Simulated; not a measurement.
# Y_Zn (+1) in a 54-atom cell of ZnS (F-43m), part 2 of 2

Aim: the structure, spin and electronic states of Y_Zn in ZnS (F-43m) with charge +1. The model is a cell of 54 host atoms with 1 Zn taken out and 1 Y put in.

Plane-wave PAW DFT, r2SCAN; relaxation and single points of a defect supercell at fixed charge in a uniform background.

So far: The structure; Relaxing the atoms, r2SCAN.

### 3. Single point

Level of this step: plane-wave PAW DFT, r2SCAN; single point of a charged defect supercell on the structure relaxed with r2SCAN; PAW set soft_1.

Defect states can disperse in a cell of this size, so the energy is taken again at a 2×2×2 shifted mesh, on the relaxed structure. This run also reports how far each state near the gap is spread.

The sampling is now a 2×2×2 shifted mesh.

Contents of qp1.point/input.yaml:

```yaml
crystal:
  checkpoint: "../qp1.relax.run"
  host: checkpoint
total_charge: 1
basis:
  ecutwfc: 500
  xc_grid: 2
hamiltonian:
  xc: r2scan
  pseudopotentials: { kind: paw, paw: { folder: soft_1 } }
kpoints:
  mp_grid: { grid: [2, 2, 2], shift: [0.5, 0.5, 0.5] }
scf:
  occupations: { method: fermi_dirac, width: 0.01 }
  max_iter: 60
output:
  forces: true
  eigenvalues: true
  charged_corrections:
    epsilon: 6.09
    static_epsilon: 9.21
    defect_position: [0.666667, 0.333333, 0.666667]
  eigenstates: { localisation: true }
  populations: true
  band_densities: [{ bands: [v1, v1] }, { bands: [c1, c1] }]
  write_density: true
  write_potential: true
  volumetric_format: npy
  elf: true
checkpoint:
  read: "../qp1.relax.run"
  write: "../qp1.point.run"
  compress: false
  write_wavefunctions: false
  write_every: 100000
```

Run with:

```sh
$ dft run input.yaml --threads 4 --pin off --max-ram 15073MiB --backend cpu --events-out ev --progress --plain --runs-dir out
```

Numbers of over 12 decimals in the logs are rounded to 6 here.

The program printed:

```text
[...]
crystal.checkpoint: the structure is that of <dir>, a `relax` run, at its step 7: its result, under r2scan at a charge of 1 e; 54 atoms read, 0 with a starting moment; crystal.structure_sha256 for this input is
[...]
Crystal: 54 atoms, lattice volume = 1057.178 Å³
Basis set: ecut = 500 eV, 26813 PW (Γ), exchange–correlation on 180×180×180 points (8 copies of the dense FFT grid, shifted against one another)
Bands: 296, of which v1, the nominal top of the filled ones, is band 242 counted from 1 (241 counted from 0)
Symmetry: 1 space group operations
[...]
k-points: 4 of 8 (time reversal used)
[...]
Stability of the state it starts from, as read at its close in the unpolarized treatment: not read negative (Ritz values of 1 − χ₀K, real part plus size of imaginary part, from 1.0 to 1.2, by its mixing steps under no symmetry)
[...]
SCF iter   8: F=-114846.311622 eV  HF=-114846.311622 eV  |F-HF|=7.83e-8  |Δ(HF+E_count)|=   7.42e-8  Δρ=2.99e-6  dr2=5.82e-8  dr2_τ=1.20e-9  ethr=2.07e-11  ⟨swp⟩=20.0  Hψ=14250  notcnv=0
SCF 1 converged in 8 iterations: F = -114846.311622 eV  dr2 = 5.82e-8
[...]
SCF converged after 8 iterations
Free energy (F): -114846.311622 eV
[...]
Internal energy: -114846.311622 eV  (E = F + TS)
E sigma→0 (E₀):  -114846.311622 eV
Fermi energy:    7.326529 eV
[...]
--- Forces (eV/Å), atoms counted from 1 ---
  atom   1  Zn     0.03050745     0.02224109     0.02984236
  atom   2  S     -0.03057280     0.01940524    -0.03515825
  [... 19 atoms left out ...]
  atom  22  S     -0.01454116    -0.01657424    -0.01654467
  [... 1 atom left out ...]
  atom  24  S      0.02410041     0.02140872     0.02102002
  atom  25  Zn     0.03067398     0.00771716     0.02308043
  [... 2 atoms left out ...]
  atom  28  S      0.02430355     0.01997686     0.02174466
  atom  29  Zn     0.02899653     0.02798784     0.02774626
  [... 5 atoms left out ...]
  atom  35  Zn     0.03090069     0.02347369     0.00720994
  [... 4 atoms left out ...]
  atom  40  S      0.02160254     0.02463869     0.02471992
  atom  41  Zn     0.02842114     0.03007314     0.02874567
  [... 3 atoms left out ...]
  atom  45  Zn     0.02718514     0.02843593     0.02939167
  [... 1 atom left out ...]
  atom  47  Y     -0.09899750    -0.09518748    -0.09673602
  [... 7 atoms left out ...]
  max |Σ_I F_I| component: 6.11e-4 eV/Å
--- Charged-cell corrections in eV (Makov–Payne, q = +1.000 e, ε = 6.090 of the electrons, 9.210 with the ions) ---
[...]
E_corr1          = +0.335193  (monopole, q²α_M/2εL)
  F Makov-Payne    = n/a  (the rows are of the electrons' constant alone; dft place-levels tells what screens the charge)
[...]
--- Band table (eV) ---
[...]
[... further k-points left out ...]
--- Löwdin populations: 54 sites ---
  site symbol       q [e]
     0     Zn     10.6709
     1      S      7.1179
  [... 19 atoms left out ...]
    21      S      6.9243
  [... 1 atom left out ...]
    23      S      6.9222
    24     Zn     10.6656
  [... 2 atoms left out ...]
    27      S      6.9221
    28     Zn     10.6660
  [... 5 atoms left out ...]
    34     Zn     10.6656
  [... 4 atoms left out ...]
    39      S      6.9222
    40     Zn     10.6660
  [... 3 atoms left out ...]
    44     Zn     10.6660
  [... 1 atom left out ...]
    46      Y     10.2134
  [... 7 atoms left out ...]
  spilling = 0.010211 (of n_electrons = 484.000000)
--- Band densities, each state counted as filled ---
  window                                       electrons  max residual (eV)  cut levels
  bands: [v1, v1]                               2.000000             3.4e-9           1
  bands: [c1, c1]                               2.000000             3.0e-4           0
```

The job ended after 3.4 min (4 threads of Intel Xeon Platinum 8259CL at 2.50GHz (Skylake/Cascade Lake), shared host; peak memory 7.2 GiB).

Under r2SCAN at a 2×2×2 shifted mesh the largest force component on this structure is 0.10 eV/Å.

From eigenstates.tsv, first k-point; energies on the run's zero. The participation number counts the atoms that a state is spread over, of 54; bands count from 0.

| spin | band | energy (eV) | occupation | participation | largest share on | share |
| --- | --- | --- | --- | --- | --- | --- |
| both | 236 | 5.111 | 2.00 | 35.4 | S2 | 0.04 |
| both | 237 | 5.224 | 2.00 | 41.4 | S14 | 0.05 |
| both | 238 | 5.290 | 2.00 | 41.3 | S34 | 0.04 |
| both | 239 | 5.291 | 2.00 | 41.3 | S32 | 0.04 |
| both | 240 | 5.693 | 2.00 | 38.0 | S8 | 0.04 |
| both | 241 | 5.693 | 2.00 | 38.0 | S50 | 0.04 |
| both | 242 | 8.953 | 0.00 | 52.5 | Zn7 | 0.02 |
| both | 243 | 9.218 | 0.00 | 3.7 | Y47 | 0.50 |
| both | 244 | 9.218 | 0.00 | 3.7 | Y47 | 0.50 |
| both | 245 | 9.448 | 0.00 | 11.9 | Y47 | 0.25 |
| both | 246 | 9.622 | 0.00 | 9.3 | Y47 | 0.30 |

Under r2SCAN at the first k-point of a 2×2×2 shifted mesh, the highest filled state is spread over 38 of 54 atoms, and the lowest empty one, 3.26 eV above it, is spread over 52 of 54 atoms.

Valence electrons by atom (Löwdin), nearest atoms first, with the excess over far atoms of the same element, which can also hold differences between inequivalent host sites (the log counts sites from 0):

| atom | distance from the centre (Å) | electrons | excess |
| --- | --- | --- | --- |
| Y47 | 0.11 | 10.213 | - |
| S22 | 2.47 | 6.924 | -0.197 |
| S28 | 2.59 | 6.922 | -0.199 |
| S24 | 2.59 | 6.922 | -0.199 |
| S40 | 2.59 | 6.922 | -0.199 |
| Zn29 | 3.86 | 10.666 | -0.005 |
| Zn45 | 3.86 | 10.666 | -0.005 |
| Zn41 | 3.87 | 10.666 | -0.005 |

Smooth density of the highest filled band in the ac plane at fractional y = 0.333, through the centre, with atoms of Zn and Y within 0.45 Å of it.

Values in units of 1e-2 Å⁻³, 13 rows by 16 columns, each cell a mean:
```
0.9 0.1 0.4 0.4 0.1 0.6 0.1 0.2 0.4 0.1 0.2 0.4 0.2 0.6 0.3 0.1
0.0 0.0 0.4 1.2 0.6 0.1 0.0 0.1 0.3 0.2 0.0 0.0 0.1 0.8 1.2 0.3
0.1 0.0 0.0 0.3 0.5 0.2 0.0 0.0 0.1 0.1 0.1 0.0 0.0 0.1 0.4 0.3
0.3 0.0 0.0 0.0 0.2 0.4 0.0 0.0 0.0 0.1 0.1 0.0 0.0 0.0 0.0 0.3
1.4 0.1 0.2 0.1 0.1 1.4 0.1 0.1 0.1 0.1 0.1 0.1 0.1 0.1 0.0 0.2
0.1 0.1 0.3 0.8 0.4 0.1 0.0 0.1 0.2 0.1 0.1 0.1 0.1 0.2 0.3 0.1
0.1 0.0 0.1 0.5 0.7 0.2 0.0 0.0 0.1 0.2 0.1 0.0 0.0 0.1 0.3 0.3
0.0 0.0 0.0 0.1 0.2 0.1 0.0 0.0 0.0 0.1 0.0 0.0 0.0 0.0 0.0 0.1
1.5 0.1 0.2 0.1 0.3 2.5 0.2 0.2 0.1 0.1 1.3 0.6 0.1 0.2 0.0 0.7
0.3 0.1 0.6 0.8 0.2 0.2 0.2 0.4 0.9 0.3 0.1 0.2 0.2 0.9 0.6 0.1
0.0 0.0 0.2 0.9 0.8 0.1 0.0 0.1 0.6 0.6 0.1 0.0 0.1 0.5 1.0 0.4
0.1 0.0 0.0 0.1 0.2 0.1 0.0 0.0 0.0 0.1 0.1 0.0 0.0 0.0 0.1 0.2
0.9 0.0 0.1 0.0 0.5 1.4 0.0 0.1 0.0 0.1 1.3 0.4 0.0 0.0 0.0 0.9
```
Columns run along a (11.4 Å), rows up along c (11.4 Å). Atoms in or near the plane, at fractional coordinates: Zn at (0.00, 0.00), Zn at (0.01, 0.32), Zn at (0.01, 0.67), Zn at (0.32, 0.00), Zn at (0.33, 0.33), Zn at (0.33, 0.67), Zn at (0.67, 0.01), Zn at (0.67, 0.33), Y at (0.67, 0.67).

Smooth density of the lowest empty band in the ac plane at fractional y = 0.333, through the centre, with atoms of Zn and Y within 0.45 Å of it.

Values in Å⁻³, 13 rows by 16 columns, each cell a mean:
```
0.002 0.001 0.000 0.001 0.000 0.002 0.003 0.001 0.002 0.004 0.004 0.003 0.001 0.001 0.001 0.001
0.001 0.001 0.000 0.001 0.001 0.001 0.002 0.001 0.003 0.005 0.004 0.004 0.003 0.001 0.002 0.001
0.001 0.001 0.000 0.000 0.000 0.001 0.003 0.005 0.008 0.015 0.025 0.018 0.009 0.003 0.001 0.001
0.002 0.001 0.000 0.001 0.001 0.003 0.002 0.005 0.017 0.044 0.060 0.063 0.025 0.008 0.003 0.002
0.009 0.002 0.001 0.001 0.001 0.008 0.004 0.002 0.008 0.038 0.072 0.063 0.038 0.011 0.003 0.004
0.005 0.003 0.001 0.003 0.001 0.002 0.005 0.005 0.003 0.009 0.028 0.041 0.018 0.008 0.003 0.004
0.002 0.002 0.001 0.001 0.001 0.001 0.002 0.003 0.004 0.003 0.004 0.009 0.009 0.003 0.001 0.001
0.002 0.001 0.001 0.001 0.001 0.001 0.001 0.002 0.003 0.005 0.003 0.003 0.003 0.003 0.002 0.003
0.005 0.002 0.000 0.001 0.001 0.003 0.001 0.001 0.001 0.003 0.008 0.004 0.001 0.001 0.001 0.002
0.001 0.001 0.000 0.001 0.000 0.001 0.001 0.000 0.002 0.002 0.001 0.001 0.001 0.000 0.001 0.000
0.001 0.001 0.000 0.001 0.001 0.000 0.001 0.001 0.001 0.002 0.001 0.000 0.000 0.000 0.001 0.001
0.001 0.001 0.001 0.000 0.000 0.001 0.001 0.001 0.002 0.002 0.001 0.001 0.001 0.001 0.001 0.001
0.002 0.001 0.001 0.001 0.001 0.005 0.003 0.001 0.003 0.005 0.009 0.002 0.001 0.001 0.001 0.001
```
Columns run along a (11.4 Å), rows up along c (11.4 Å). Atoms in or near the plane, at fractional coordinates: Zn at (0.00, 0.00), Zn at (0.01, 0.32), Zn at (0.01, 0.67), Zn at (0.32, 0.00), Zn at (0.33, 0.33), Zn at (0.33, 0.67), Zn at (0.67, 0.01), Zn at (0.67, 0.33), Y at (0.67, 0.67).

Valence density in the ac plane at fractional y = 0.333, through the centre, with atoms of Zn and Y within 0.45 Å of it. It is the smooth field of the valence electrons, not physical close to the nuclei.

Ten steps, logarithmic in the rise over the least value, from '_' (0 e/Å³) to '@' (31 e/Å³), each cell a mean:
```
%%##--............==####==::............--####==::..........::**
----::....::::::::..::--::......::::::....::::::....::::::::..::
..______....::::::....________....::::....________....::::::::..
__________....::::....__________..........____________..::::::..
______________........______________......______________........
..____________....::..______________..::--::..____________......
++::__________..--++++--..__________::========::__________..--++
@@##--..______..--##@@%%==..________..--++++++==::________..==%%
%%##==............==##%%++::..........::==++++==--..........::++
::--::....::::::::..::--::......::::......::----::......::......
..______....::::::....______....::::::::..__......__....::::::..
..________....::::....__________..::::::..____________....::::..
..____________........____________........______________........
..______________......______________........______________......
--..__________..::==++--..__________..::====::____________..--==
@@**::________..::**@@%%==..________..--##@@##--..________..==%%
@@##==............--##%%++::..........::++%%%%++::..........::**
--==--....::::::::..::----::....::::::....--==--....::::::::..::
............::::::......______..::::::::..............::::::::..
__________....::::....__________....::::..____________..::::::..
______________........____________..........____________........
..____________....::..______________....::..______________......
==::__________..--++**--..__________..--****--..__________::==++
@@**::________..--##@@%%--..________..--##@@%%==..________..++%%
```
Columns run along a (11.4 Å), rows up along c (11.4 Å). Atoms in or near the plane, at fractional coordinates: Zn at (0.00, 0.00), Zn at (0.01, 0.32), Zn at (0.01, 0.67), Zn at (0.32, 0.00), Zn at (0.33, 0.33), Zn at (0.33, 0.67), Zn at (0.67, 0.01), Zn at (0.67, 0.33), Y at (0.67, 0.67).

From the caveats of place-levels on the r2SCAN run of this state at a 2×2×2 shifted mesh, each cut to its opening words:

- charge +1: it parts from the run at its places by a charge that spreads by about 2.1 Å along one vector (1.6 Å or more is wide), by its potential at epsilon 6.09, taken [...]

### 4. Summary of results

* charge: +1
* total moment: none, the run has no spin polarisation
* energy gained in the first finished relaxation of this state as set up: 1.94 eV, from the randomly displaced start
* largest displacement from the ideal sites: 0.26 Å
* neighbours of Y47: S 2.56, S 2.56, S 2.56, S 2.58, Zn 3.81, Zn 3.81, Zn 3.81 Å
* move of Y47 off its site: 0.11 Å
* highest filled state at the first k-point: spread over 38 of 54 atoms
* lowest empty state at the first k-point: 3.26 eV above it, spread over 52 of 54 atoms

In words: At charge +1 the cell relaxes by 1.94 eV from its start (a figure that depends in part on that start) in its first finished relaxation; after the last one (r2SCAN) atoms stand up to 0.26 Å from the ideal sites; at the first k-point the highest filled state is spread over 38 of 54 atoms and the lowest empty one lies 3.26 eV above it. place-levels (r2SCAN) holds charge +1 at 0 μB, and puts (+1/0) at 2.70 eV (with band filling) above the valence top, with a gap of 2.70 eV. The energy fell by 1.936 eV from the randomly displaced start; against the sites as typed, S24 ends farthest off, by 0.26 Å, once the mean shift is taken out. Against a neutral run at the same places, place-levels reads the difference in charge as wide (2.11 Å where it is widest against the cell, wide from 1.62 Å); the carrier so read can be that of either run. Keep in mind: r2SCAN makes the gap too small and tends to spread out bound carriers.

[Logs are printed without paths, hosts, clocks, repeated set-up lines and the standing remarks that a program may print on its own settings, such as how far it seeks lower states.]

[Hosts, paths, dates, database ids (printed as entryN), source tags and the programs' standing remarks are cut or masked in the printed files.]

[A defect's name tells the site on which it was built; relaxed atoms can leave that site.]

[For some hosts the program warned that the k-mesh of the response run may be too coarse for force constants and the static dielectric constant; such warnings are not shown here.]
